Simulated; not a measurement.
**The AlP/GaP superlattice along [001]: levels across the interface**

Aim: core levels and layer-resolved states across the AlP/GaP superlattice along [001].

Program: an electronic-structure code. Level of theory: DFT, LDA, plane-wave PAW, default files, scalar-relativistic. Results are calculated unless marked as measured.

## (1) The structure

The cell holds 16 atoms: 4 Al, 8 P and 4 Ga. Its edges and angles: a = 3.854 Å, b = 3.854 Å, c = 21.494 Å, α = 90.0°, β = 90.0°, γ = 90.0°. It derives from AlP and GaP. How the cell was made: superlattice; lower half AlP; upper half GaP; 8 atomic planes a side; in-plane lattice 5.4505 Å as the cubic edge. The structure's axis is c.

## (2) Layer-resolved bands, DOS and potential

The main run: states along the in-plane path, weighed by the side they lie on, with the projected DOS and the planar potential.

Input file input.yaml:

```yaml
crystal:
  lattice:
    - [3.8540855109, 0.0, 0.0]
    - [0.0, 3.8540855109, 0.0]
    - [0.0, 0.0, 21.4944118097]
  atoms:
    - { symbol: Al, position: [0.0, 0.0, -0.0013174373] }
    - { symbol: P, position: [0.5, 0.0, 0.0615917122] }
    - { symbol: Al, position: [0.5, 0.5, 0.1245529457] }
    - { symbol: P, position: [0.0, 0.5, 0.187524078] }
    - { symbol: Al, position: [0.0, 0.0, 0.2504952104] }
    - { symbol: P, position: [0.5, 0.0, 0.3134564439] }
    - { symbol: Al, position: [0.5, 0.5, 0.3763655933] }
    - { symbol: P, position: [0.0, 0.5, 0.4390752723] }
    - { symbol: Ga, position: [0.0, 0.0, 0.5013880838] }
    - { symbol: P, position: [0.5, 0.0, 0.5634678063] }
    - { symbol: Ga, position: [0.5, 0.5, 0.6254865015] }
    - { symbol: P, position: [0.0, 0.5, 0.687524078] }
    - { symbol: Ga, position: [0.0, 0.0, 0.7495616546] }
    - { symbol: P, position: [0.5, 0.0, 0.8115803498] }
    - { symbol: Ga, position: [0.5, 0.5, 0.8736600722] }
    - { symbol: P, position: [0.0, 0.5, 0.9359728838] }
kpoints:
  mp_grid: { grid: [6, 6, 2] }
scf:
  occupations: { method: fermi_dirac, width: 0.02 }
  n_extra_bands: 17
hamiltonian:
  xc: lda
  pseudopotentials: { kind: paw }
output:
  forces: true
  stress: true
  write_potential: true
  volumetric_format: []
  dos:
    projected: true
    de: 0.05
    e_range: [-30, 12]
    nscf_kmesh: { grid: [10, 10, 2] }
    method: { smearing: { sigma: 0.1, scheme: gaussian } }
  eigenstates:
    kpoints:
      - [0.5, 0.5, 0.0]
      - [0.46428571, 0.46428571, 0.0]
      - [0.42857143, 0.42857143, 0.0]
      - [0.39285714, 0.39285714, 0.0]
      - [0.35714286, 0.35714286, 0.0]
      - [0.32142857, 0.32142857, 0.0]
      # [... 26 more points ...]
      - [0.5, 0.4, 0.0]
      - [0.5, 0.45, 0.0]
    e_range: [-8.0, 6.0]
    unfold:
      supercell_matrix: [[1, 0, 0], [0, 1, 0], [0, 0, 1]]
      layers: { axis: 3, edges: [0.12752, 0.31002, 0.62753, 0.81002] }
```

On the command line:

```sh
$ dft run input.yaml --threads 2 --pin off --max-ram 8192MiB --backend cpu --events-out ev --progress --plain --runs-dir out
```

Numbers of over 12 decimals in the logs are rounded to 6 here.

The log of the run:

```text
scf.n_extra_bands = 17 over 52 filled bands (N_el = 104.0): the run solves 69 bands
Engine: dft, x86_64-unknown-linux-gnu
Pseudopotentials: kind: paw
Pseudopotential: Al, paw, valence charge 3, recommended cutoff 420 eV (normal), Al.paw
Pseudopotential: P, paw, valence charge 5, recommended cutoff 420 eV (normal), P.paw
Pseudopotential: Ga, paw, valence charge 13, recommended cutoff 420 eV (normal), Ga.paw
Functional definition: SPW92
  exchange = slater_x
  correlation = pw_c
Crystal: 16 atoms, lattice volume = 319.277 Å³
Basis set: ecut = 420 eV, 6271 PW (Γ)
Bands: 69, of which v1, the nominal top of the filled ones, is band 52 counted from 1 (51 counted from 0)
Symmetry: 8 space group operations
Space group: P-4m2 (ITA 115), of the structure as read, at distance tolerance 6.8e-5 Å
k-points: 20 of 72
Non-local potential: Al, projectors of the file, l = 0: 2, l = 1: 2, l = 2: 1
Non-local potential: P, projectors of the file, l = 0: 2, l = 1: 2, l = 2: 2
Non-local potential: Ga, projectors of the file, l = 0: 2, l = 1: 2, l = 2: 3, l = 3: 1
PAW form: soft (Blöchl's): semilocal exchange-correlation on the pseudo side does not see the compensation charge
PAW frozen core: Al, regenerated for the run's functional, and the local potential with it (the file was generated under x = pbe(κ = 0.804, μ = 0.219515), c = pbe(β = 0.066725))
PAW frozen core: P, regenerated for the run's functional, and the local potential with it (the file was generated under x = pbe(κ = 0.804, μ = 0.219515), c = pbe(β = 0.066725))
PAW frozen core: Ga, regenerated for the run's functional, and the local potential with it (the file was generated under x = pbe(κ = 0.804, μ = 0.219515), c = pbe(β = 0.066725))
PAW one-centre angular grid: Al, 110 points (default); XC on 64 Gauss nodes
PAW one-centre angular grid: P, 110 points (default); XC on 64 Gauss nodes
PAW one-centre angular grid: Ga, 590 points (default); XC on 64 Gauss nodes
Initial density: superposition of atomic densities (neutral atoms: chi_scale 0, normalization atom), corrected by the library's trained network
Initial wavefunctions: pseudopotential atomic-orbital guess
Functional: x = slater, c = lda
SCF iter   1: F=—  HF=-22695.200568 eV  |F-HF|=—  |Δ(HF+E_count)|=         —  Δρ=5.63e-3  dr2=9.79e-2  ethr=1.77e-3  ⟨swp⟩=8.6  Hψ=6528  notcnv=0  defer=30
preconditioner: auto → Resta (q_TF=auto, 2.263 Å⁻¹)  ε∞=3.9  [insulator: Δε(μ)=1.174 eV  Ē_g=12.374 eV  σ=0.020 eV  W_gap=1.00  n_scr=58 (ndim 8)  ℏωp=21.2 eV  f_vac=0.000  D(μ)=0.00/eV (n_scr^D=0)  ε∞_Penn≈3.9]
SCF iter   2: F=—  HF=-22695.182082 eV  |F-HF|=—  |Δ(HF+E_count)|=   1.85e-2  Δρ=3.02e-3  dr2=2.82e-2  ethr=9.42e-5  ⟨swp⟩=2.2  Hψ=2152  notcnv=0  defer=186
SCF iter   3: F=—  HF=-22695.175551 eV  |F-HF|=—  |Δ(HF+E_count)|=   6.53e-3  Δρ=6.47e-4  dr2=9.32e-4  ethr=2.71e-5  ⟨swp⟩=2.6  Hψ=2049  notcnv=0  defer=196
SCF iter   4: F=—  HF=-22695.174881 eV  |F-HF|=—  |Δ(HF+E_count)|=   6.70e-4  Δρ=2.17e-4  dr2=1.27e-4  ethr=8.97e-7  ⟨swp⟩=2.0  Hψ=2297  notcnv=0  defer=196
SCF iter   5: F=—  HF=-22695.174860 eV  |F-HF|=—  |Δ(HF+E_count)|=   2.15e-5  Δρ=6.35e-5  dr2=1.66e-5  ethr=1.22e-7  ⟨swp⟩=2.3  Hψ=2206  notcnv=0  defer=196
SCF iter   6: F=—  HF=-22695.174740 eV  |F-HF|=—  |Δ(HF+E_count)|=   1.19e-4  Δρ=1.51e-5  dr2=9.75e-7  ethr=1.59e-8  ⟨swp⟩=2.5  Hψ=1781  notcnv=0  defer=196
SCF iter   7: F=-22695.174741 eV  HF=-22695.174741 eV  |F-HF|=1.68e-8  |Δ(HF+E_count)|=   2.99e-7  Δρ=3.28e-6  dr2=3.37e-8  ethr=9.62e-11  ⟨swp⟩=18.6  Hψ=11412  notcnv=0
SCF 1 converged in 7 iterations: F = -22695.174741 eV  dr2 = 3.37e-8
  greatest PAW one-centre occupation: 0.994 electrons in one spin orbital (limit 2), on the Ga atom at site 8 (counted from 0), in its partial waves of l = 2
NSCF: frozen V_eff on 42 k-points
NSCF: frozen V_eff on 34 k-points
SCF converged after 7 iterations
Free energy (F): -22695.174741 eV
Harris-Foulkes:  -22695.174741 eV  (|F-HF|=1.68e-8)
Internal energy: -22695.174741 eV  (E = F + TS)
E sigma→0 (E₀):  -22695.174741 eV
Fermi energy:    6.713412 eV
--- Per-component energies (eV) ---
  E_band       = -259.386027
  E_kinetic    = 1127.164160
  E_local      = -18705.714472  (includes V_loc(G=0)·N_el)
  E_nonlocal   = 2035.225566
  E_hartree    = 8932.735297
  E_xc         = -925.348282
  E_vxc        = -842.852531  (∫ρ·V_xc dr)
  E_paw        = -13746.014184  (= ΣΔE_a)
  E_vpaw       = -1738.683775  (= ΣTr[D̂ρ^β])
  E_aug_tail   = -0.000482  (compensation charges beyond the density's cutoff)
  E_ewald      = -1421.297941
  E_core_change = 8.075598  (= ΣΔE_core)
  E_smearing   = -0.000000  (= −TS)
  E_closure    = 0.000000  (closes the sum)
  Σ components = -22695.174741   (vs F -22695.174741, Δ=0.00e0)
--- Forces (eV/Å), atoms counted from 1 ---
  atom   1  Al     0.00000000    -0.00000000    -0.00088079
  atom   2  P     -0.00000000     0.00000000    -0.00053276
  atom   3  Al     0.00000000    -0.00000000     0.00065329
  atom   4  P     -0.00000000    -0.00000000     0.00000000
  atom   5  Al     0.00000000     0.00000000    -0.00065329
  atom   6  P     -0.00000000     0.00000000     0.00053276
  atom   7  Al     0.00000000     0.00000000     0.00088079
  atom   8  P     -0.00000000     0.00000000     0.00032626
  atom   9  Ga     0.00000000     0.00000000    -0.00049825
  atom  10  P     -0.00000000    -0.00000000     0.00027498
  atom  11  Ga     0.00000000    -0.00000000    -0.00027475
  atom  12  P     -0.00000000     0.00000000     0.00000000
  atom  13  Ga     0.00000000     0.00000000     0.00027475
  atom  14  P     -0.00000000    -0.00000000    -0.00027498
  atom  15  Ga     0.00000000    -0.00000000     0.00049825
  atom  16  P     -0.00000000     0.00000000    -0.00032626
  max |Σ_I F_I| component: 1.11e-16 eV/Å
--- Stress (GPa, compression-positive) ---
       -0.858792       0.000000       0.000000
        0.000000      -0.858792       0.000000
        0.000000       0.000000      -0.003936
  P = ⅓ Tr σ = -0.5738 GPa (-5.738 kbar)
--- Band table (eV; the first three rows and the last of 20) ---
  k-point 0: bands = [... 48 lower, 5.4390, 6.0724, 6.0724, 6.1176, 7.3245, 7.5961, 7.6934, 7.9773, ... 13 higher]
  k-point 1: bands = [... 48 lower, 5.7071, 5.8367, 6.0031, 6.0031, 7.3150, 7.6178, 7.8028, 7.8692, ... 13 higher]
  k-point 2: bands = [... 48 lower, 5.4536, 5.6892, 5.7592, 5.9768, 7.8027, 8.1646, 8.1937, 8.7698, ... 13 higher]
  k-point 19: bands = [... 48 lower, 3.4764, 3.4764, 3.4853, 3.5170, 7.5965, 7.6685, 7.9775, 8.0119, ... 13 higher]
```

Elapsed: 85 s, on 2 threads of Intel Xeon at 2.80GHz (Skylake/Cascade Lake), shared host; peak memory 0.91 GiB.

Numbers from this step:

* free energy: -22695.1747 eV
* Fermi energy: 6.713 eV
* symmetry operations: 8
* pressure: -0.5738 GPa
* gap on the k-mesh: 1.197 eV
* zero of energy: valence-band maximum
* share of occupied states in no projected shell: 0.0041 of the occupied states in the window

A(k,E), total over k along the path and E. Zero: valence-band maximum.

Values in eV⁻¹, 12 rows by 16 columns, each cell a mean:
```
 3.3  4.2  5.5  6.3  7.5  6.2  6.3  5.3  3.2  1.6  2.0  3.6  4.9  4.1  3.2  3.4
 5.0  5.0  4.1  1.7  2.3  5.7  4.5  5.4  4.8  6.1  5.1  3.7  4.0  5.4  5.3  5.0
 3.7  3.1  1.4  0.3  0.2  2.3  4.5  3.5  2.1  0.9  1.6  1.5  0.2  0.8  2.9  3.7
 0.5  0.2  0.1  0.1  0.2  0.3  0.9  0.5  0.3  0.2  0.2  0.2  0.1  0.1  0.2  0.5
 0.1  0.1  0.1  0.3  2.0  4.0  4.4  4.4  3.6  1.8  0.6  0.4  0.2  0.1  0.1  0.1
 0.2  0.2  1.4  4.9  5.1  5.2  5.3  4.5  5.2  7.6  9.8  9.4  4.6  0.8  0.2  0.2
 2.5  5.8  7.1  5.0  4.6  6.2  7.5  7.3  5.4  4.2  3.3  4.6  7.3  7.2  5.1  2.4
11.3  6.7  3.9  4.1  6.6  4.6  3.8  4.1  4.0  2.7  2.1  2.1  4.3  7.7  8.1 11.3
 2.8  4.1  4.9  5.5  2.6  2.0  0.9  1.8  2.4  2.7  1.6  0.4  0.4  1.1  3.4  2.7
 0.7  2.1  3.5  2.8  2.0  1.5  1.7  1.5  2.0  2.0  2.2  2.2  2.2  2.3  1.3  0.7
 3.8  3.5  2.8  2.1  1.7  1.1  0.7  1.0  1.9  3.1  3.7  4.1  4.2  4.4  3.9  3.8
 3.9  2.9  1.5  0.9  0.7  0.7  0.7  0.7  0.7  1.1  2.0  2.1  1.9  1.8  3.4  3.9
```
Columns: k along the path (Å⁻¹) from 0 to 2.78; rows upwards: E (eV) from -7.10 to 3.96.

A(k,E), AlP middle over k along the path and E. Zero: valence-band maximum.

Ten even steps from '0' (0.01 eV⁻¹) to '9' (2.47 eV⁻¹), each cell a mean:
```
00223314746466663131111102532323400
44223465234412223632101456544210144
32233420112342124212455321135322123
23433211000224442123211001000574542
22331100000121222210000000000014322
32100000000002221000000000000000133
00000000000000000000000000000000000
00000000000000100000000000000000000
00000000011232122221000000000000000
00000001333255555444444432100000000
00000135434633432335578789742000000
00014752232156566454532332466740000
45696235345756665522011223454369854
98854210335421113432222100027734579
55312346562012221122200121110265565
12344444301210002213121000000001221
00000321122000000020211100000000000
00024323311111111103121144344210000
67875432222111111222545533456799976
32100000000000000000012233211000123
00000000000000000000000000000000000
00000000000000000000000000000000000
```
Columns: k along the path (Å⁻¹) from 0 to 2.78; rows upwards: E (eV) from -7.10 to 3.96.

A(k,E), GaP middle over k along the path and E. Zero: valence-band maximum.

Values in eV⁻¹, 12 rows by 16 columns, each cell a mean:
```
0.60 0.80 1.08 1.10 1.62 1.11 1.12 0.95 0.42 0.16 0.16 0.28 0.71 0.78 0.62 0.63
0.96 0.95 0.65 0.30 0.41 1.26 0.92 1.11 0.96 1.05 0.81 0.71 0.78 0.97 1.06 0.96
0.56 0.40 0.21 0.06 0.03 0.39 0.93 0.64 0.32 0.16 0.37 0.35 0.04 0.09 0.35 0.56
0.06 0.03 0.02 0.02 0.03 0.06 0.12 0.08 0.05 0.04 0.03 0.03 0.02 0.02 0.03 0.06
0.02 0.02 0.03 0.07 0.49 0.91 1.00 1.01 0.83 0.43 0.13 0.08 0.04 0.02 0.02 0.02
0.03 0.04 0.28 0.94 0.85 0.77 0.78 0.63 0.78 1.27 1.74 1.70 0.86 0.16 0.04 0.03
0.39 0.97 1.26 0.85 0.75 1.00 1.14 1.16 0.91 0.72 0.56 0.77 1.20 1.28 0.85 0.37
2.13 1.28 0.69 0.67 1.18 0.93 0.87 0.86 0.74 0.47 0.36 0.36 0.78 1.27 1.45 2.12
0.54 0.78 0.86 1.02 0.49 0.35 0.16 0.33 0.44 0.47 0.26 0.07 0.06 0.23 0.69 0.52
0.04 0.07 0.39 0.37 0.26 0.20 0.24 0.22 0.30 0.31 0.32 0.24 0.18 0.09 0.05 0.04
0.09 0.50 0.57 0.42 0.38 0.25 0.16 0.22 0.40 0.55 0.57 0.74 0.82 0.91 0.32 0.09
1.40 1.00 0.57 0.37 0.24 0.21 0.22 0.22 0.26 0.44 0.76 0.75 0.71 0.68 1.25 1.41
```
Columns: k along the path (Å⁻¹) from 0 to 2.78; rows upwards: E (eV) from -7.10 to 3.96.

Peaks of A(k,E) at the labelled points: for each region the eleven nearest the zero at most, each over 6 % of that point's highest, less those above the energy where the solved bands run out; weight and spread sum the levels within three half widths or 0.3 eV, so near peaks share levels. Peaks of the spectral function, the first 40 of 87 rows:

```csv
point,weight on,E (eV),A (1/eV),weight near the peak,rms spread of levels (eV)
M,total,-3.56,9.564,4,0.119
M,total,-3.32,10.92,8,0.211
M,total,-3.04,23.4,10,0.137
M,total,-2.98,23.09,8,0.054
M,total,-2.5,16.69,4,0.003
M,total,1.34,7.76,2,0.02
M,total,1.94,8.451,2,0
M,total,2.56,12.18,4,0.059
M,total,3.16,16.02,4,0.006
M,AlP middle,-5.44,2.853,1.436,0.103
M,AlP middle,-3.56,1.759,0.58,0.113
M,AlP middle,-3.32,1.327,1.231,0.225
M,AlP middle,-2.96,4.316,1.47,0.057
M,AlP middle,-2.5,3.552,0.858,0.003
M,AlP middle,1.34,2.11,0.548,0.019
M,AlP middle,1.94,1.389,0.324,0
M,AlP middle,2.56,2.119,0.657,0.054
M,AlP middle,3.16,3.079,0.767,0.006
M,GaP middle,-6.68,3.944,1.46,0.057
M,GaP middle,-3.56,1.728,0.905,0.116
M,GaP middle,-3.32,2.775,1.717,0.196
M,GaP middle,-3.04,4.415,1.998,0.148
M,GaP middle,-2.5,2.529,0.599,0.003
M,GaP middle,1.34,0.809,0.201,0.019
M,GaP middle,1.94,1.641,0.393,0
M,GaP middle,2.58,2.569,0.778,0.047
M,GaP middle,3.14,2.899,0.721,0.006
Γ,total,-2.62,9.419,6,0.136
Γ,total,-2.34,16.44,6,0.136
Γ,total,-1.66,16.92,6,0.121
Γ,total,-1.4,9.723,6,0.121
Γ,total,-0.7,14.08,4,0.033
Γ,total,-0.02,11.49,3,0.021
Γ,total,1.22,4.773,2,0.136
Γ,total,1.56,6.632,2,0.049
Γ,total,1.86,5.445,4,0.238
Γ,total,2.16,10.21,5,0.189
Γ,total,2.44,7.016,5,0.158
Γ,AlP middle,-2.62,0.788,1.069,0.093
Γ,AlP middle,-2.32,3.83,0.952,0.008
```

The DOS has structure finer than the step of the table below, so its rows give means over 0.5 eV, whole bins alone (the curve runs from -16.4 to 3.67 eV). Peaks (eV: height): total -14.53: 147; P 3p -5.43: 5.60, -3.53: 5.88, -2.13: 8.94, -1.53: 9.51; P 3s -14.63: 1.14, -9.93: 6.23, -9.53: 6.62, 2.87: 1.48; Ga 4p -9.53: 1.66, -2.13: 1.88, -1.53: 1.69, 2.77: 1.83; Al 3p -9.63: 1.72, -2.13: 1.85, 2.87: 2.09, 3.37: 2.29.

DOS against E, zero at the valence-band maximum; means over each step; 7 of 8 lines; values in states/eV/cell:

```csv
E (eV),total,P 3p,P 3s,Ga 4p,Al 3p,Ga 4s,Al 3s
-15.5,0,0,0,0,0,0,0
-15.0,1.73,0.00395,0.0458,0.00943,4.8e-4,0.00195,1.9e-4
-14.5,77.4,0.331,0.421,0.0930,0.0137,0.0225,0.00377
-14.0,0.876,0.00173,7.0e-5,1.8e-4,3.2e-5,1.6e-5,0
-13.5,0,0,0,0,0,0,0
-13.0,0,0,0,0,0,0,0
-12.5,0.188,0.00291,0.0892,0.0109,0.00389,0.0727,0.00645
-12.0,1.20,0.0349,0.545,0.135,0.0421,0.334,0.0951
-11.5,2.72,0.106,1.23,0.344,0.220,0.449,0.326
-11.0,4.18,0.181,1.96,0.538,0.493,0.522,0.411
-10.5,6.64,0.256,3.41,0.808,0.898,0.655,0.482
-10.0,9.65,0.258,5.53,1.12,1.49,0.531,0.526
-9.5,7.31,0.0813,4.60,1.11,1.07,0.151,0.124
-9.0,0.108,2.8e-4,0.0701,0.0234,0.00981,4.4e-4,4.3e-4
-8.5,0,0,0,0,0,0,0
-8.0,0,0,0,0,0,0,0
-7.5,0,0,0,0,0,0,0
-7.0,0.103,0.0472,4.6e-4,4.5e-4,1.4e-4,0.0536,1.6e-4
-6.5,5.25,2.33,0.225,0.409,0.0945,2.08,0.0623
-6.0,4.84,2.18,0.318,0.392,0.183,1.51,0.210
-5.5,7.81,4.10,0.397,0.303,0.516,0.626,1.81
-5.0,5.23,2.76,0.460,0.208,0.376,0.319,1.06
-4.5,2.84,1.48,0.379,0.139,0.183,0.248,0.375
-4.0,3.95,2.24,0.276,0.567,0.443,0.180,0.202
-3.5,8.76,5.22,0.309,1.43,1.21,0.225,0.283
-3.0,8.88,5.40,0.287,1.40,1.20,0.241,0.267
-2.5,11.7,7.52,0.239,1.72,1.69,0.194,0.241
-2.0,11.9,8.02,0.173,1.64,1.64,0.141,0.163
-1.5,11.6,8.26,0.124,1.46,1.38,0.104,0.114
-1.0,8.68,6.57,0.0604,1.03,0.795,0.0485,0.0458
-0.5,3.62,2.89,0.0167,0.411,0.207,0.0128,0.0143
0.0,0.829,0.696,0.00257,0.0790,0.0289,0.00170,0.00185
0.5,1.7e-4,1.5e-4,0,1.3e-5,4.3e-6,0,0
1.0,0.0374,7.2e-4,0.00905,0.00353,0.0186,9.6e-4,3.7e-4
1.5,0.978,0.0820,0.195,0.139,0.361,0.0463,0.0294
2.0,3.67,0.558,0.570,0.606,0.802,0.403,0.219
2.5,8.32,1.64,1.12,1.31,1.35,1.15,0.536
3.0,11.1,2.37,1.35,1.53,1.85,1.32,1.01
```

Sums over each group's atoms; a table of it gives point samples, which can step over narrow peaks. DOS of the group against E, zero at the valence-band maximum; 7 of 16 lines; values in states/eV:

```csv
E (eV),other atoms: P 3p,other atoms: P 3s,other atoms: Ga 4p,other atoms: Al 3p,AlP middle: P 3p,GaP middle: P 3p,other atoms: Ga 4s
-13,0,0,0,0,0,0,0
-12,0.0292,0.506,0.114,0.0382,7.2e-4,0.0125,0.309
-11,0.146,1.52,0.431,0.387,0.0183,0.0300,0.426
-10,0.205,4.28,0.929,1.11,0.0273,0.0428,0.404
-9,3.4e-5,0.0101,0.00331,0.00148,2.7e-6,2.4e-6,4.5e-5
-8,0,0,0,0,0,0,0
-7,0.00407,0,8.0e-6,5.0e-6,2.3e-6,0.00145,0.00464
-6,2.26,0.299,0.389,0.223,0.0540,0.322,1.45
-5,2.11,0.375,0.170,0.294,0.468,0.161,0.220
-4,1.21,0.152,0.320,0.244,0.200,0.218,0.101
-3,4.06,0.201,1.09,0.887,0.647,0.693,0.180
-2,5.94,0.118,1.25,1.22,1.09,0.907,0.0891
-1,5.15,0.0444,0.796,0.632,0.936,0.764,0.0336
0,0.385,0.00141,0.0415,0.0162,0.0227,0.112,0.00105
1,2.2e-4,0.00194,7.4e-4,0.00418,0,2.3e-5,3.2e-4
2,0.410,0.437,0.435,0.619,0.0476,0.0710,0.342
3,1.79,1.04,1.16,1.30,0.185,0.446,1.07
```

Simulated valence spectra by photon energy, shown to 13 eV, since a deeper line would dwarf them at some energies; the 100 % can be that line's tail at the edge; this run's widths, added to any smearing of the DOS itself: Gaussian 0.15 eV, Lorentzian 0.05 eV plus 0.08 an eV of depth. Table of intensity by binding energy, zero at the valence-band maximum; values in % of the maximum within 13 eV:

```csv
binding energy (eV),21.2 eV,40.8 eV,100 eV,1486.7 eV,8047.8 eV
-1.0,1.33,1.76,2.16,1.79,0.813
-0.5,2.05,2.39,2.76,2.18,0.993
0.0,10.5,8.61,8.91,5.34,1.89
0.5,36.7,28.1,27.4,15.1,4.97
1.0,79.3,61.7,57.6,31.6,11.0
1.5,98.0,79.2,71.1,40.9,16.6
2.0,95.9,80.1,69.6,42.6,19.6
2.5,90.0,78.1,65.6,43.5,23.3
3.0,69.4,63.4,51.6,38.2,24.1
3.5,62.3,58.9,47.2,36.7,24.4
4.0,34.2,37.4,28.9,26.1,20.7
4.5,25.2,35.3,25.2,26.7,25.1
5.0,35.1,50.9,34.5,36.7,34.9
5.5,41.7,59.9,40.5,44.9,46.6
6.0,29.5,42.8,31.3,43.1,57.8
6.5,22.1,33.0,25.6,38.1,54.9
7.0,7.34,13.8,12.4,16.4,18.7
7.5,3.83,10.3,10.1,12.5,10.8
8.0,3.17,11.7,11.0,14.0,11.0
8.5,3.81,17.3,14.2,19.8,16.1
9.0,7.07,35.2,23.1,37.3,33.6
9.5,15.6,80.3,44.3,80.5,78.7
10.0,19.1,99.6,54.6,99.8,99.8
10.5,15.7,82.8,50.3,86.6,84.7
11.0,9.93,61.5,45.0,69.3,62.7
11.5,-,45.9,44.4,58.5,45.1
12.0,-,35.2,49.9,54.1,30.2
12.5,-,31.7,66.4,60.3,19.0
```

[end of part 1 of 2]

[Logs are printed without paths, hosts, clocks, repeated set-up lines and the standing remarks that a program may print on its own settings, such as how far it seeks lower states.]

[Hosts, paths, dates, database ids (printed as entryN), source tags and the programs' standing remarks are cut or masked in the printed files.]

[Maps of the electrostatic potential energy from the program leave out the sawtooth potential of an applied field or a dipole correction, so their vacuum need not be flat; work functions include it.]
